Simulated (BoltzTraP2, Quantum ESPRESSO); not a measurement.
# Band extrema and thermoelectric coefficients of GaAs, part 4 of 6

How do electrons and holes move in GaAs? Find the band edges, their curvature and the transport coefficients against doping.

Quantum ESPRESSO 7.5; DFT PBEsol, scalar-relativistic, plane waves, PseudoDojo norm-conserving pseudopotentials.

So far, gap on the ground-state mesh (eV): step 2 (a first look on a coarse mesh) 0.439; step 3 (ground state) 0.442.

### 7. Curvature at the band edges

Central differences along 13 directions give the curvature at each extremum. Two step lengths are used, which the caption names.

Input file bands.in:

```
&control
  verbosity = 'high'
   calculation = 'bands'
   prefix = 'x'
   outdir = './tmp'
   pseudo_dir = './pseudo'
/
&system
  nbnd = 22
   ibrav = 0
   nat = 2
   ntyp = 2
   ecutwfc = 84.0
   occupations = 'fixed'
/
&electrons
  diago_full_acc = .true.
  diago_thr_init = 1.0d-9
   conv_thr = 1.0d-12
   mixing_beta = 0.7
   electron_maxstep = 100
/
ATOMIC_SPECIES
 Ga     69.7230  Ga.upf
 As     74.9216  As.upf
CELL_PARAMETERS angstrom
     0.000000000    2.826850000    2.826850000
     2.826850000    0.000000000    2.826850000
     2.826850000    2.826850000    0.000000000
ATOMIC_POSITIONS crystal
 Ga     0.000000000   0.000000000   0.000000000
 As     0.750000000   0.750000000   0.750000000
K_POINTS crystal
 212
   0.000000000  0.000000000  0.000000000 1
   0.000000000  0.003599257  0.003599257 1
   0.003599257  0.000000000  0.003599257 1
   0.003599257  0.003599257  0.000000000 1
   0.002545059  0.002545059  0.005090118 1
  -0.002545059  0.002545059  0.000000000 1
   0.002545059  0.005090118  0.002545059 1
  -0.002545059  0.000000000  0.002545059 1
      [... 204 more points cut here ...]
```

Run with:

```console
$ OMP_NUM_THREADS=1 mpirun -n 8 pw.x -nk 8 -in bands.in > bands.out
```

What it wrote:

```text
[banner, memory and clock lines left out]
Program PWSCF v.7.5

     Atomic positions and unit cell read from directory:
     ./tmp/x.save/

     Message from routine setup:
     using ibrav=0 with symmetry is DISCOURAGED, use correct ibrav instead

     G-vector sticks info

     bravais-lattice index     =            0
     lattice parameter (alat)  =       7.5547  a.u.
     unit-cell volume          =     304.8842 (a.u.)^3
     number of atoms/cell      =            2
     number of atomic types    =            2
     number of electrons       =        28.00
     number of Kohn-Sham states=           22
     kinetic-energy cutoff     =      84.0000  Ry
     charge density cutoff     =     336.0000  Ry
     Exchange-correlation= PBESOL
                           (   1   4  10   8   0   0   0)

     celldm(1)=   7.554690  celldm(2)=   0.000000  celldm(3)=   0.000000
     celldm(4)=   0.000000  celldm(5)=   0.000000  celldm(6)=   0.000000

     crystal axes: (cart. coord. in units of alat)
               a(1) = (   0.000000   0.707107   0.707107 )
               a(2) = (   0.707107   0.000000   0.707107 )
               a(3) = (   0.707107   0.707107   0.000000 )

     reciprocal axes: (cart. coord. in units 2 pi/alat)
               b(1) = ( -0.707107  0.707107  0.707107 )
               b(2) = (  0.707107 -0.707107  0.707107 )
               b(3) = (  0.707107  0.707107 -0.707107 )

     PseudoPot. # 1 for Ga read from file:
     ./pseudo/Ga.upf
     Pseudo is Norm-conserving + core correction, Zval = 13.0
     Using radial grid of 1902 points,  6 beta functions with:
                l(1) =   0
                l(2) =   0
                l(3) =   1
                l(4) =   1
                l(5) =   2
                l(6) =   2

     PseudoPot. # 2 for As read from file:
     ./pseudo/As.upf
     Pseudo is Norm-conserving + core correction, Zval = 15.0
     Using radial grid of 1342 points,  6 beta functions with:
                l(1) =   0
                l(2) =   0
                l(3) =   1
                l(4) =   1
                l(5) =   2
                l(6) =   2

     atomic species   valence    mass     pseudopotential
     Ga               13.00    69.72300     Ga( 1.00)
     As               15.00    74.92160     As( 1.00)

     24 Sym. Ops. (no inversion) found

   Cartesian axes

     site n.     atom                  positions (alat units)
         1        Ga     tau(   1) = (   0.0000000   0.0000000   0.0000000  )
         2        As     tau(   2) = (   1.0606602   1.0606602   1.0606602  )

   Crystallographic axes

     site n.     atom                  positions (cryst. coord.)
         1        Ga     tau(   1) = (  0.0000000  0.0000000  0.0000000  )
         2        As     tau(   2) = (  0.7500000  0.7500000  0.7500000  )

     number of k points=   212
                       cart. coord. in units 2pi/alat
        k(    1) = (   0.0000000   0.0000000   0.0000000), wk =   0.0094340
        k(    2) = (   0.0050901   0.0000000  -0.0000000), wk =   0.0094340
        k(    3) = (   0.0000000   0.0050901  -0.0000000), wk =   0.0094340
        k(    4) = (   0.0000000   0.0000000   0.0050901), wk =   0.0094340
        k(    5) = (   0.0035993   0.0035993  -0.0000000), wk =   0.0094340
        k(    6) = (   0.0035993  -0.0035993  -0.0000000), wk =   0.0094340
        [...]

                       cryst. coord.
        k(    1) = (   0.0000000   0.0000000   0.0000000), wk =   0.0094340
        k(    2) = (  -0.0000000   0.0035993   0.0035993), wk =   0.0094340
        k(    3) = (   0.0035993  -0.0000000   0.0035993), wk =   0.0094340
        k(    4) = (   0.0035993   0.0035993   0.0000000), wk =   0.0094340
        k(    5) = (   0.0025451   0.0025451   0.0050901), wk =   0.0094340
        k(    6) = (  -0.0025451   0.0025451  -0.0000000), wk =   0.0094340
        [...]

     Dense  grid:    31775 G-vectors     FFT dimensions: (  45,  45,  45)

     Dynamical RAM for                 wfc:       1.33 MB

     Dynamical RAM for     wfc (w. buffer):       1.33 MB

     Dynamical RAM for           str. fact:       0.97 MB

     Dynamical RAM for           local pot:       0.00 MB

     Dynamical RAM for          nlocal pot:       2.18 MB

     Dynamical RAM for                qrad:       2.94 MB

     Dynamical RAM for          rho,v,vnew:       3.54 MB

     Dynamical RAM for           G-vectors:       2.06 MB

     Dynamical RAM for          h,s,v(r/c):       0.09 MB

     Dynamical RAM for          <psi|beta>:       0.01 MB

     Dynamical RAM for                 psi:       2.66 MB

     Dynamical RAM for                hpsi:       2.66 MB

     Dynamical RAM for      wfcinit/wfcrot:       2.67 MB

     The potential is recalculated from file :
     ./tmp/x.save/charge-density

     Starting wfcs are   18 randomized atomic wfcs +    4 random wfcs

     Band Structure Calculation
     Davidson diagonalization with overlap

     Computing kpt #:     1  of    27 on this pool

     Computing kpt #:     2  of    27 on this pool

     Computing kpt #:     3  of    27 on this pool

     Computing kpt #:     4  of    27 on this pool

     Computing kpt #:     5  of    27 on this pool

     Computing kpt #:     6  of    27 on this pool

     Computing kpt #:     7  of    27 on this pool

     Computing kpt #:     8  of    27 on this pool

     Computing kpt #:     9  of    27 on this pool

     Computing kpt #:    10  of    27 on this pool

     Computing kpt #:    11  of    27 on this pool

     Computing kpt #:    12  of    27 on this pool

     Computing kpt #:    13  of    27 on this pool

     Computing kpt #:    14  of    27 on this pool

     Computing kpt #:    15  of    27 on this pool

     Computing kpt #:    16  of    27 on this pool

[...]
Computing kpt #:    20  of    27 on this pool

     Computing kpt #:    21  of    27 on this pool

     Computing kpt #:    22  of    27 on this pool

     Computing kpt #:    23  of    27 on this pool

     Computing kpt #:    24  of    27 on this pool

     Computing kpt #:    25  of    27 on this pool

     Computing kpt #:    26  of    27 on this pool

     Computing kpt #:    27  of    27 on this pool

     ethr =  1.00E-09,  avg # of iterations = 36.8

     End of band structure calculation

          k = 0.0000 0.0000 0.0000 (  3839 PWs)   bands (ev):

   -26.5596 -26.5596 -26.5596 -26.5497 -26.5497  -6.1364  -6.1364  -6.1364
    -6.0576  -6.0576  -4.0880   8.6642   8.6642   8.6642   9.1065  12.3741
    12.3741  12.3741  16.0765  18.8190  18.8190  20.1224

          k = 0.0051 0.0000-0.0000 (  3863 PWs)   bands (ev):

   -26.5596 -26.5596 -26.5596 -26.5497 -26.5497  -6.1364  -6.1364  -6.1364
    -6.0576  -6.0576  -4.0878   8.6549   8.6635   8.6635   9.1159  12.3733
    12.3751  12.3751  16.0778  18.8138  18.8192  20.1229

          k = 0.0000 0.0051-0.0000 (  3863 PWs)   bands (ev):

   -26.5596 -26.5596 -26.5596 -26.5497 -26.5497  -6.1364  -6.1364  -6.1364
    -6.0576  -6.0576  -4.0878   8.6549   8.6635   8.6635   9.1159  12.3733
    12.3751  12.3751  16.0778  18.8138  18.8192  20.1229

          k = 0.0000 0.0000 0.0051 (  3863 PWs)   bands (ev):

   -26.5596 -26.5596 -26.5596 -26.5497 -26.5497  -6.1364  -6.1364  -6.1364
    -6.0576  -6.0576  -4.0878   8.6549   8.6635   8.6635   9.1159  12.3733
    12.3751  12.3751  16.0778  18.8138  18.8192  20.1229

     [... levels at further points cut ...]
          k = 0.0110-0.0110-0.0110 (  3879 PWs)   bands (ev):

   -26.5596 -26.5596 -26.5596 -26.5497 -26.5497  -6.1367  -6.1364  -6.1364
    -6.0576  -6.0576  -4.0852   8.5471   8.6600   8.6600   9.2118  12.3769
    12.3805  12.3805  16.0948  18.7851  18.7851  20.1031

     XML data file, pseudopotentials, collected wavefunctions
```

Wall time 19 s (8 MPI ranks of Intel Xeon 6975P-C (Granite Rapids), shared host); peak memory 0.08 GiB.

This step gave:

| Property | Result |
| --- | --- |
| gap | 0.4423 eV |
| least direct gap at the extrema | 0.4423 eV |

Principal masses from central differences at 0.008 and 0.03 1/Å; none where several bands meet, where no mass tensor could be fitted or where the gap at the point is too small for a parabola; 0.04 and 0.08 1/Å away from Γ, where the plane-wave count jumps with k. Band extrema:

```
      band     point  k1      k2      k3  valleys in the zone  degeneracy  E - E_VBM (eV)  direct gap there (eV)  m1 (m_e)  m2 (m_e)  m3 (m_e)  DOS mass of one valley (m_e)  conductivity mass (m_e)  non-parabolicity (1/eV)
conduction         Γ   0       0       0                    1           1          0.4423                 0.4423    0.0262    0.0262    0.0262                        0.0262                   0.0262                      2.2
conduction         L   0       0    -0.5                    4           1          0.9316                  2.075     0.102     0.102      1.55                         0.253                    0.148                     0.36
conduction  Γ-X 0.86   0  0.4303  0.4303                    6           1           1.322                  3.931     0.219     0.219       1.1                         0.375                    0.299                        -
   valence         Γ   0       0       0                    1           3               0                 0.4423         -         -         -                             -                        -                        -
```

Cartesian directions of the cell. Directional masses, by row:

```
      band     point  branch from the edge  offset from the edge (eV)  m along 100 (m_e)  m along 010 (m_e)  m along 001 (m_e)  m along 110 (m_e)  m along 101 (m_e)  m along 011 (m_e)  m along 111 (m_e)
conduction         Γ                     1                          0             0.0262             0.0262             0.0262             0.0262             0.0262             0.0262             0.0262
conduction         L                     1                          0              0.148              0.148              0.148              0.269              0.102              0.102              0.114
conduction  Γ-X 0.86                     1                          0               1.14              0.215              0.215              0.361              0.361              0.223              0.301
   valence         Γ                     1                          0              0.341              0.341              0.341               2.45               2.45               2.45              0.803
   valence         Γ                     2                          0              0.341              0.341              0.341              0.341              0.341              0.341              0.803
   valence         Γ                     3                          0             0.0261             0.0261             0.0261             0.0245             0.0245             0.0245              0.024
```

Band alignment, in eV, zero at the valence-band maximum:

```
                     energy (eV)
       conduction Γ         0.44
       conduction L         0.93
conduction Γ-X 0.86         1.32
          valence Γ         0.00
          valence Γ         0.00
          valence Γ         0.00
```

The refined gap is 0.442 eV, within a few meV of the value on the ground-state mesh. The valence top is threefold here, which spin–orbit coupling would split.

(Part 4 of 6 ends here.)

[Launcher and loader lines and one remark on files are left out of these logs.]

[Logs are printed without paths, hosts, clocks, repeated set-up lines and the standing remarks that a program may print on its own settings, such as how far it seeks lower states.]

[Hosts, paths, dates, database ids (printed as entryN), source tags and the programs' standing remarks are cut or masked in the printed files.]
